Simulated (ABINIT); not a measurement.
# Quasiparticle gap of MgTe (Fm-3m) in ABINIT, part 2 of 3

Aim: the G0W0 gap of MgTe (Fm-3m) on LDA, step by step.

ABINIT 10.8.3; LDA and many-body steps on it, plane waves. Known limits of the many-body steps: not at the basis limit; no spin-orbit coupling; coarse k mesh.

So far. Step 2 (Ground state): The gap is indirect, with the least direct gap 1.64 eV higher.

### 3. Bands along the symmetry lines

Level of this step: DFT, LDA, plane waves, norm-conserving pseudopotentials (ABINIT).

The cheap functional maps the bands first; the places of the edges decide which points the dearer methods must see.

Contents of run.abi:

```
acell 3*1.0 Angstrom
rprim 
  -0.000000000000 2.972395220000 2.972395220000
  2.972395220000 0.000000000000 2.972395220000
  2.972395220000 2.972395220000 0.000000000000
ntypat 2
znucl 12 52
natom 2
typat 1 2
xred 
  0.000000000000 0.000000000000 0.000000000000
  0.500000000000 0.500000000000 0.500000000000
pp_dirpath "pseudos"
pseudos "Mg.upf, Te.upf"
ecut 39
iscf -2
irdden 1
kptopt 0
nkpt 50
kpt 
  0.00000000 0.00000000 0.00000000
  0.06250000 0.00000000 0.06250000
  0.12500000 0.00000000 0.12500000
  0.18750000 0.00000000 0.18750000
  0.25000000 0.00000000 0.25000000
  0.31250000 0.00000000 0.31250000
  0.37500000 0.00000000 0.37500000
  0.43750000 0.00000000 0.43750000
  0.50000000 0.00000000 0.50000000
  0.51562500 0.03125000 0.51562500
  0.53125000 0.06250000 0.53125000
  0.54687500 0.09375000 0.54687500
  0.56250000 0.12500000 0.56250000
  0.57812500 0.15625000 0.57812500
  0.59375000 0.18750000 0.59375000
  0.60937500 0.21875000 0.60937500
  0.62500000 0.25000000 0.62500000
  0.37500000 0.37500000 0.75000000
  0.32812500 0.32812500 0.65625000
  0.28125000 0.28125000 0.56250000
  0.23437500 0.23437500 0.46875000
  0.18750000 0.18750000 0.37500000
  0.14062500 0.14062500 0.28125000
  0.09375000 0.09375000 0.18750000
  0.04687500 0.04687500 0.09375000
  0.00000000 0.00000000 0.00000000
  0.06250000 0.06250000 0.06250000
  0.12500000 0.12500000 0.12500000
  0.18750000 0.18750000 0.18750000
  0.25000000 0.25000000 0.25000000
  0.31250000 0.31250000 0.31250000
  0.37500000 0.37500000 0.37500000
  0.43750000 0.43750000 0.43750000
  0.50000000 0.50000000 0.50000000
  0.50000000 0.46875000 0.53125000
  0.50000000 0.43750000 0.56250000
  0.50000000 0.40625000 0.59375000
  0.50000000 0.37500000 0.62500000
  0.50000000 0.34375000 0.65625000
  0.50000000 0.31250000 0.68750000
  0.50000000 0.28125000 0.71875000
  0.50000000 0.25000000 0.75000000
  0.50000000 0.21875000 0.71875000
  0.50000000 0.18750000 0.68750000
  0.50000000 0.15625000 0.65625000
  0.50000000 0.12500000 0.62500000
  0.50000000 0.09375000 0.59375000
  0.50000000 0.06250000 0.56250000
  0.50000000 0.03125000 0.53125000
  0.50000000 0.00000000 0.50000000
istwfk *1
nband 24
nbdbuf 2
tolwfr 1e-08
nstep 40
prtwf 0
prtvol 0
indata_prefix "in"
outdata_prefix "out"
tmpdata_prefix "tmp"
```

Command:

```console
OMP_NUM_THREADS=1 mpirun -n 8 abinit run.abi > log
```

Numbers of over 12 decimals in the logs are rounded to 6 here.

The program printed:

```text
.Version 10.8.3 of ABINIT. v10.8.2 released Aug 2026.

 Symmetries : space group Fm -3 m (#225); Bravais cF (face-center cubic)
[... echo of the input left out ...]
== DATASET  1 ==================================================================
-   mpi_nproc: 8, omp_nthreads: 1 (-1 if OMP is not activated)

--- !DatasetInfo
iteration_state: {dtset: 1, }
dimensions: {natom: 2, nkpt: 50, mband: 24, nsppol: 1, nspinor: 1, nspden: 1, mpw: 4156, }
cutoff_energies: {ecut:  39.0, pawecutdg:  -1.0, }
electrons: {nelect:   3.40000000E+01, charge:   0.00000000E+00, occopt:   1.00000000E+00, tsmear:   1.00000000E-02, }

 Real(R)+Recip(G) space primitive vectors, cartesian coordinates (Bohr,Bohr^-1):
 R(1)=  0.0000000  5.6170129  5.6170129  G(1)= -0.0890153  0.0890153  0.0890153
 R(2)=  5.6170129  0.0000000  5.6170129  G(2)=  0.0890153 -0.0890153  0.0890153
 R(3)=  5.6170129  5.6170129  0.0000000  G(3)=  0.0890153  0.0890153 -0.0890153
 Unit cell volume ucvol=  3.5444288E+02 bohr^3
 Angles (23,13,12)=  6.00000000E+01  6.00000000E+01  6.00000000E+01 degrees

 getcut: wavevector=  0.0000  0.0000  0.0000  ngfft=  48  48  48
         ecut(hartree)=     39.000   => boxcut(ratio)=   2.14943

--- Pseudopotential description ------------------------------------------------
- Mg Generated using ONCVPSP code by D. R. Hamann
- 12.00000  10.00000  180309                  znucl, zion, pspdat
12 -1012 1 -1 1510                            pspcod,pspxc,lmax,lloc,mmax
     nproj     2     2     0
  pspatm : epsatm=    9.23542517
         --- l  ekb(1:nproj) -->
             0    2.239033   -0.828749
             1   -6.545315   -2.523783
 pspatm: atomic psp has been read  and splines computed

- Te Generated using ONCVPSP code by D. R. Hamann
- 52.00000  24.00000  180309                  znucl, zion, pspdat
12 -1012 2 -1 1278                            pspcod,pspxc,lmax,lloc,mmax
     nproj     2     2     2
  pspatm : epsatm=   29.40961451
         --- l  ekb(1:nproj) -->
             0    9.069423   -0.372756
[...]
pspatm: atomic psp has been read  and splines computed

--------------------------------------------------------------------------------

================================================================================
 prteigrs : about to open file out_EIG
 Non-SCF case, kpt    1 (  0.00000  0.00000  0.00000), residuals and eigenvalues=
  3.42E-09  8.95E-10  1.41E-09  3.10E-09  1.72E-09  1.27E-09  4.13E-09  5.53E-09
  2.37E-09  6.57E-09  1.65E-09  2.85E-09  5.40E-09  2.94E-09  1.01E-09  1.47E-09
  4.71E-09  9.42E-09  7.71E-09  5.81E-09  7.91E-09  9.07E-09  6.10E-06  1.54E-05
 -5.6045E+00 -3.7740E+00 -3.7740E+00 -3.7740E+00 -2.5726E+00 -1.3747E+00
 -1.3747E+00 -1.3747E+00 -1.1092E+00 -1.1092E+00 -1.1087E+00 -1.1087E+00
 -1.1087E+00 -2.2279E-01  1.9932E-01  1.9932E-01  1.9932E-01  2.7283E-01
[...]
Non-SCF case, kpt    2 (  0.06250  0.00000  0.06250), residuals and eigenvalues=
[...]
Non-SCF case, kpt    3 (  0.12500  0.00000  0.12500), residuals and eigenvalues=
[...]
Non-SCF case, kpt   49 (  0.50000  0.03125  0.53125), residuals and eigenvalues=
[...]
Non-SCF case, kpt   50 (  0.50000  0.00000  0.50000), residuals and eigenvalues=
[...]
-1.1087E+00 -1.6957E-01  4.9578E-02  1.3292E-01  1.3292E-01  2.1239E-01
  3.1389E-01  5.6538E-01  5.6538E-01  5.9623E-01  5.9647E-01  7.0187E-01

--- !ResultsGS
iteration_state: {dtset: 1, }
comment   : Summary of ground state results
lattice_vectors:
- [ -0.0000000,   5.6170129,   5.6170129, ]
- [  5.6170129,   0.0000000,   5.6170129, ]
- [  5.6170129,   5.6170129,   0.0000000, ]
lattice_lengths: [   7.94366,    7.94366,    7.94366, ]
lattice_angles: [ 60.000,  60.000,  60.000, ] # degrees, (23, 13, 12)
lattice_volume:   3.5444288E+02
convergence: {deltae:  0.000E+00, res2:  0.000E+00, residm:  9.990E-09, diffor:  0.000E+00, }
etotal    :  -3.40294716E+02
entropy   :   0.00000000E+00
fermie    :   1.99322372E-01
cartesian_stress_tensor: null
pressure_GPa: null
xred      :
- [  0.0000E+00,   0.0000E+00,   0.0000E+00, Mg]
- [  5.0000E-01,   5.0000E-01,   5.0000E-01, Te]
cartesian_forces: null
force_length_stats: {min: null, max: null, mean: null, }

 Integrated electronic density in atomic spheres:
 ------------------------------------------------
 Atom  Sphere_radius  Integrated_density
[...]
================================================================================

 ----iterations are completed or convergence reached----

 Mean square residual over all n,k,spin=   40.758E-10; max=  99.902E-10
 reduced coordinates (array xred) for    2 atoms
       0.000000000000      0.000000000000      0.000000000000
       0.500000000000      0.500000000000      0.500000000000

 cartesian coordinates (angstrom) at end:
    1      0.000000     0.000000     0.000000
    2      2.972395     2.972395     2.972395
 length scales=  1.889726125908  1.889726125908  1.889726125908 bohr
              =  1.000000000000  1.000000000000  1.000000000000 angstroms
 prteigrs : about to open file out_EIG
 Eigenvalues (hartree) for nkpt=  50  k points:
 kpt#   1, nband= 24, wtk=  1.00000, kpt=  0.0000  0.0000  0.0000 (reduced coord)
[...]
kpt#   2, nband= 24, wtk=  1.00000, kpt=  0.0625  0.0000  0.0625 (reduced coord)
[...]
kpt#   3, nband= 24, wtk=  1.00000, kpt=  0.1250  0.0000  0.1250 (reduced coord)
[...]
kpt#  49, nband= 24, wtk=  1.00000, kpt=  0.5000  0.0313  0.5313 (reduced coord)
[...]
kpt#  50, nband= 24, wtk=  1.00000, kpt=  0.5000  0.0000  0.5000 (reduced coord)
[...]
-1.10932   -1.10919   -1.10885   -1.10885   -1.10872   -0.16957    0.04958    0.13292
   0.13292    0.21239    0.31389    0.56538    0.56538    0.59623    0.59647    0.70187

== END DATASET(S) ==============================================================
================================================================================

 -outvars: echo values of variables after computation  --------
            nband          24
             nkpt          50
          spgroup         225
 [... the other variables as echoed above ...]

 Calculation completed.
```

Elapsed: 12 s, on 8 MPI ranks of Arm Neoverse V1, shared host; peak memory 0.58 GiB.

Numbers from this step:

```
gap                        : 0.3508 eV
k of the valence top       : 0.0469, 0.0469, 0.0938
k of the conduction bottom : 0.5, 0, 0.5
least direct gap           : 2.000 eV
```

The gap is 0.351 eV, −0.005 eV from the run before at this level.

Electronic bands along the path, in eV, zero at the top of the highest filled band:

| point | band 14 | band 15 | band 16 | band 17 | band 18 | band 19 | band 20 | band 21 |
| --- | --- | --- | --- | --- | --- | --- | --- | --- |
| Γ | -11.49 | 0.00 | 0.00 | 0.00 | 2.00 | 6.07 | 6.07 | 6.07 |
| halfway | -10.86 | -2.62 | -1.08 | -1.08 | 2.54 | 4.07 | 6.41 | 7.98 |
| X | -10.04 | -4.08 | -1.81 | -1.81 | 0.35 | 3.11 | 9.96 | 9.96 |
| halfway | -10.03 | -3.97 | -2.47 | -1.72 | 0.91 | 3.68 | 8.57 | 9.41 |
| U | -10.05 | -3.64 | -3.39 | -1.44 | 1.67 | 5.23 | 7.11 | 8.38 |
| jump to K | -10.05 | -3.64 | -3.39 | -1.44 | 1.67 | 5.23 | 7.11 | 8.38 |
| halfway | -10.81 | -3.20 | -1.59 | -0.20 | 4.28 | 4.83 | 5.11 | 5.89 |
| Γ | -11.49 | 0.00 | 0.00 | 0.00 | 2.00 | 6.07 | 6.07 | 6.07 |
| halfway | -11.02 | -2.98 | -0.28 | -0.28 | 3.35 | 5.38 | 5.38 | 6.40 |
| L | -10.37 | -4.86 | -0.50 | -0.50 | 3.11 | 4.43 | 4.43 | 5.99 |
| halfway | -10.20 | -4.37 | -2.16 | -1.24 | 3.21 | 4.29 | 6.34 | 7.86 |
| W | -10.00 | -3.22 | -3.22 | -2.76 | 3.19 | 5.23 | 6.44 | 6.44 |
| halfway | -10.02 | -3.86 | -2.39 | -2.34 | 1.56 | 4.13 | 7.36 | 9.23 |
| X | -10.04 | -4.08 | -1.81 | -1.81 | 0.35 | 3.11 | 9.96 | 9.96 |

The electronic bands as a text plot (rows in eV, shown from -8.0 to 6.3 only):

```
    6.1 |++                +++  +  +++++++++   +++    +    ++
    5.5 |  +++            + ++++ ++++       +        +    +++
    4.9 |    +           +      +            +++    +  +++
    4.3 |     ++        +       +++             ++++ ++      +
    3.7 |    +  ++     +      ++                    ++        ++
    3.1 |  ++     +++++     ++     ++    +++++++++++  ++++++    +
    2.5 | +   ++           +         +  +                   +
    1.9 |+      ++        +           ++
    1.3 |               ++                                   ++
    0.7 |         +++ ++                                       ++
    0.1 |**          +          ************
   -0.5 | ****              ****   ***  *   *********
   -1.1 |  ** ****         *     **      **         ***
   -1.7 |    *    *********     *  **                * *       **
   -2.3 |     **       *      ** **        *          ****   **
   -2.9 |       **      **  **  *           *           *****
   -3.5 |         *      ***  **             **         *****
   -4.1 |          ******  ***                 *      **     ****
   -4.7 |                                       ******
   -5.3 |
   -5.9 |
   -6.5 |
   -7.1 |
   -7.7 |
         Γ           X  U|K            Γ         L        W     X
```

### 4. Empty states on the mesh, 4×4×4 mesh, 60 bands

The sums over transitions need many empty states on a uniform mesh; this step solves for them.

Contents of run.abi:

```
acell 3*1.0 Angstrom
rprim 
  -0.000000000000 2.972395220000 2.972395220000
  2.972395220000 0.000000000000 2.972395220000
  2.972395220000 2.972395220000 0.000000000000
ntypat 2
znucl 12 52
natom 2
typat 1 2
xred 
  0.000000000000 0.000000000000 0.000000000000
  0.500000000000 0.500000000000 0.500000000000
pp_dirpath "pseudos"
pseudos "Mg.upf, Te.upf"
ecut 39
ngkpt 4 4 4
nshiftk 1
shiftk 0 0 0
kptopt 1
chksymbreak 0
iscf -2
irdden 1
istwfk *1
nband 60
nbdbuf 4
tolwfr 1e-09
nstep 60
prtvol 0
indata_prefix "in"
outdata_prefix "out"
tmpdata_prefix "tmp"
```

The program printed:

```text
.Version 10.8.3 of ABINIT. v10.8.2 released Aug 2026.

 Symmetries : space group Fm -3 m (#225); Bravais cF (face-center cubic)
[... echo of the input left out ...]
== DATASET  1 ==================================================================
-   mpi_nproc: 8, omp_nthreads: 1 (-1 if OMP is not activated)

--- !DatasetInfo
iteration_state: {dtset: 1, }
dimensions: {natom: 2, nkpt: 8, mband: 60, nsppol: 1, nspinor: 1, nspden: 1, mpw: 4156, }
cutoff_energies: {ecut:  39.0, pawecutdg:  -1.0, }
electrons: {nelect:   3.40000000E+01, charge:   0.00000000E+00, occopt:   1.00000000E+00, tsmear:   1.00000000E-02, }

 Real(R)+Recip(G) space primitive vectors, cartesian coordinates (Bohr,Bohr^-1):
 R(1)=  0.0000000  5.6170129  5.6170129  G(1)= -0.0890153  0.0890153  0.0890153
 R(2)=  5.6170129  0.0000000  5.6170129  G(2)=  0.0890153 -0.0890153  0.0890153
 R(3)=  5.6170129  5.6170129  0.0000000  G(3)=  0.0890153  0.0890153 -0.0890153
 Unit cell volume ucvol=  3.5444288E+02 bohr^3
 Angles (23,13,12)=  6.00000000E+01  6.00000000E+01  6.00000000E+01 degrees

 getcut: wavevector=  0.0000  0.0000  0.0000  ngfft=  48  48  48
         ecut(hartree)=     39.000   => boxcut(ratio)=   2.14943

--- Pseudopotential description ------------------------------------------------
- Mg Generated using ONCVPSP code by D. R. Hamann
- 12.00000  10.00000  180309                  znucl, zion, pspdat
12 -1012 1 -1 1510                            pspcod,pspxc,lmax,lloc,mmax
     nproj     2     2     0
  pspatm : epsatm=    9.23542517
         --- l  ekb(1:nproj) -->
             0    2.239033   -0.828749
             1   -6.545315   -2.523783
 pspatm: atomic psp has been read  and splines computed

- Te Generated using ONCVPSP code by D. R. Hamann
- 52.00000  24.00000  180309                  znucl, zion, pspdat
12 -1012 2 -1 1278                            pspcod,pspxc,lmax,lloc,mmax
     nproj     2     2     2
  pspatm : epsatm=   29.40961451
         --- l  ekb(1:nproj) -->
             0    9.069423   -0.372756
[...]
pspatm: atomic psp has been read  and splines computed

--------------------------------------------------------------------------------

================================================================================
 prteigrs : about to open file out_EIG
 Non-SCF case, kpt    1 (  0.00000  0.00000  0.00000), residuals and eigenvalues=
  4.23E-10  2.21E-10  2.52E-10  6.76E-10  5.61E-10  2.24E-10  2.93E-10  6.24E-10
  4.59E-10  9.75E-10  2.59E-10  7.97E-10  9.78E-10  3.73E-10  1.08E-10  3.14E-10
  6.66E-10  1.48E-10  1.15E-10  2.26E-10  4.70E-10  8.91E-11  2.78E-10  6.94E-10
[...]
9.58E-09  3.08E-07  1.05E-07  9.01E-06
 -5.6045E+00 -3.7740E+00 -3.7740E+00 -3.7740E+00 -2.5726E+00 -1.3747E+00
 -1.3747E+00 -1.3747E+00 -1.1092E+00 -1.1092E+00 -1.1087E+00 -1.1087E+00
 -1.1087E+00 -2.2279E-01  1.9932E-01  1.9932E-01  1.9932E-01  2.7283E-01
[...]
1.5108E+00  1.5170E+00  1.5170E+00  1.5170E+00  1.5992E+00  1.5992E+00
  1.5992E+00  1.6331E+00  1.6331E+00  1.6331E+00  1.6979E+00  1.6980E+00
 prteigrs : prtvol=0 or 1, do not print more k-points.

--- !ResultsGS
iteration_state: {dtset: 1, }
comment   : Summary of ground state results
lattice_vectors:
- [ -0.0000000,   5.6170129,   5.6170129, ]
- [  5.6170129,   0.0000000,   5.6170129, ]
- [  5.6170129,   5.6170129,   0.0000000, ]
lattice_lengths: [   7.94366,    7.94366,    7.94366, ]
lattice_angles: [ 60.000,  60.000,  60.000, ] # degrees, (23, 13, 12)
lattice_volume:   3.5444288E+02
convergence: {deltae:  0.000E+00, res2:  0.000E+00, residm:  9.903E-10, diffor:  0.000E+00, }
etotal    :  -3.40294716E+02
entropy   :   0.00000000E+00
fermie    :   1.99322372E-01
cartesian_stress_tensor: null
pressure_GPa: null
xred      :
- [  0.0000E+00,   0.0000E+00,   0.0000E+00, Mg]
- [  5.0000E-01,   5.0000E-01,   5.0000E-01, Te]
cartesian_forces: null
force_length_stats: {min: null, max: null, mean: null, }

 Integrated electronic density in atomic spheres:
 ------------------------------------------------
 Atom  Sphere_radius  Integrated_density
[...]
================================================================================

 ----iterations are completed or convergence reached----

 Mean square residual over all n,k,spin=   42.079E-11; max=  99.029E-11
 reduced coordinates (array xred) for    2 atoms
       0.000000000000      0.000000000000      0.000000000000
       0.500000000000      0.500000000000      0.500000000000

 cartesian coordinates (angstrom) at end:
    1      0.000000     0.000000     0.000000
    2      2.972395     2.972395     2.972395
 length scales=  1.889726125908  1.889726125908  1.889726125908 bohr
              =  1.000000000000  1.000000000000  1.000000000000 angstroms
 prteigrs : about to open file out_EIG
 Eigenvalues (hartree) for nkpt=   8  k points:
 kpt#   1, nband= 60, wtk=  0.01563, kpt=  0.0000  0.0000  0.0000 (reduced coord)
[...]
1.35091    1.36548    1.36548    1.36548    1.41580    1.43181    1.51075    1.51075
   1.51075    1.51697    1.51697    1.51697    1.59919    1.59919    1.59919    1.63310
   1.63310    1.63310    1.69795    1.69796
 prteigrs : prtvol=0 or 1, do not print more k-points.

== END DATASET(S) ==============================================================
================================================================================

 -outvars: echo values of variables after computation  --------
            nband          60
             nkpt           8
          spgroup         225
 [... the other variables as echoed above ...]

 Calculation completed.
```

Wall time 7 s (8 MPI ranks); peak memory 0.55 GiB.

This step gave:

- gap: 0.3557 eV
- k of the valence top: 0, 0, 0
- k of the conduction bottom: 0.5, 0.5, 0
- least direct gap: 2.000 eV
- k points computed: 8
- lowest point of the top converged band, above the valence top: 38.75 eV

On this mesh the gap is 0.356 eV.

### 5. Screening, 4×4×4 mesh, 56 bands, screening to 108.8 eV

The RPA dielectric matrix is built and inverted for each q.

This step: RPA screening on LDA, plane waves, norm-conserving pseudopotentials.

Edit run.abi of step 4 so:

```diff
@@ -20,10 +20,11 @@
 chksymbreak 0
-iscf -2
-irdden 1
 istwfk *1
-nband 60
-nbdbuf 4
-tolwfr 1e-09
-nstep 60
-prtvol 0
+occopt 1
+irdwfk 1
+optdriver 3
+nband 56
+ecuteps 4
+inclvkb 2
+awtr 1
+symchi 1
 indata_prefix "in"
```

The program printed:

```text
.Version 10.8.3 of ABINIT. v10.8.2 released Aug 2026.

 Symmetries : space group Fm -3 m (#225); Bravais cF (face-center cubic)
[... echo of the input left out ...]
== DATASET  1 ==================================================================
-   mpi_nproc: 8, omp_nthreads: 1 (-1 if OMP is not activated)

--- !DatasetInfo
iteration_state: {dtset: 1, }
dimensions: {natom: 2, nkpt: 8, mband: 56, nsppol: 1, nspinor: 1, nspden: 1, mpw: 4156, }
cutoff_energies: {ecut:  39.0, pawecutdg:  -1.0, }
electrons: {nelect:   3.40000000E+01, charge:   0.00000000E+00, occopt:   1.00000000E+00, tsmear:   1.00000000E-02, }

 SCREENING: Calculation of the susceptibility and dielectric matrices

 Based on a program developped by R.W. Godby, V. Olevano, G. Onida, and L. Reining.
 Incorporated in ABINIT by V. Olevano, G.-M. Rignanese, and M. Torrent.
.Using double precision arithmetic ; gwpc =  8

[... cell and pseudopotentials left out ...]
--------------------------------------------------------------------------------

 ==== K-mesh for the wavefunctions ====
 Number of points in the irreducible wedge :     8
[... list of points left out ...]
 Together with 48 symmetry operations and time-reversal symmetry
 yields    64 points in the full Brillouin Zone.

 ==== Q-mesh for the screening function ====
 Number of points in the irreducible wedge :     8
[... list of points left out ...]
 Together with 48 symmetry operations and time-reversal symmetry
 yields    64 points in the full Brillouin Zone.

 setmesh: FFT mesh size selected  =    30x   30x   30
          total number of points  =        27000

 vcoul_init : cutoff-mode = AUXILIARY_FUNCTION
 q-points for optical limit:   1
     1)      0.000010    0.000020    0.000030

- screening: taking advantage of time-reversal symmetry
- Maximum band index for partially occupied states nbvw = 17
- Remaining bands to be divided among processors   nbcw = 39
- Number of bands treated by each node ~4

 Number of electrons calculated from density =   34.0000; Expected =   34.0000
 average of density, n =  0.095925
 r_s =    1.3552
 omega_plasma =   29.8760 [eV]

 calculating chi0 at frequencies [eV] :
  1    0.000000E+00    0.000000E+00
  2    0.000000E+00    2.987596E+01

--------------------------------------------------------------------------------
  q-point number  1        q = ( 0.000000, 0.000000, 0.000000) [r.l.u.]
--------------------------------------------------------------------------------
[... chi0 elements left out ...]
 For q-point:  0.000010 0.000020 0.000030
  dielectric constant =  13.5315
  dielectric constant without local fields =  15.5133

  Average fulfillment of the sum rule on Im[epsilon] for q-point    1 :     33.03  [%]
[... wings left out ...]
  q-point number  2        q = ( 0.250000, 0.000000, 0.000000) [r.l.u.]
--------------------------------------------------------------------------------
[... chi0 elements left out ...]
  Average fulfillment of the sum rule on Im[epsilon] for q-point    2 :     42.64  [%]

 [... 6 further q-points ...]
```

Run time: 10 s. Hardware: 8 MPI ranks; peak memory 1.4 GiB.

Numbers from this step:

```yaml
eps_infinity_with_local_fields_on_this_mesh_along_the_program_s_q_direction: 13.53
the_same_without_local_fields: 15.51
plasma_frequency: 29.88 eV
plane_waves_in_the_screening_matrix: 137
```

Local fields lower ε∞ by 13 %. On a Γ-centred mesh this coarse the value itself is usually too large, while a short band sum pulls it down.

[end of part 2 of 3]

[Paths, hosts, dates, memory and timing lines, banners, echoed tables and standing remarks are left out of the program output.]

[Logs are printed without paths, hosts, clocks, repeated set-up lines and the standing remarks that a program may print on its own settings, such as how far it seeks lower states.]

[Runs of the session that timed out or met a known fault of the program may be left out.]

[Hosts, paths, dates, database ids (printed as entryN), source tags and the programs' standing remarks are cut or masked in the printed files.]

[G0W0 gaps are taken among the corrected bands and points alone; a level outside them can change the order at an edge.]

[Where the unnamed code stands beside ABINIT at settings called matched, ABINIT's density can come from a denser mesh and the files from another edition; pairs whose starting gaps differed by over 0.03 eV were left out, so agreement reads better than it is.]
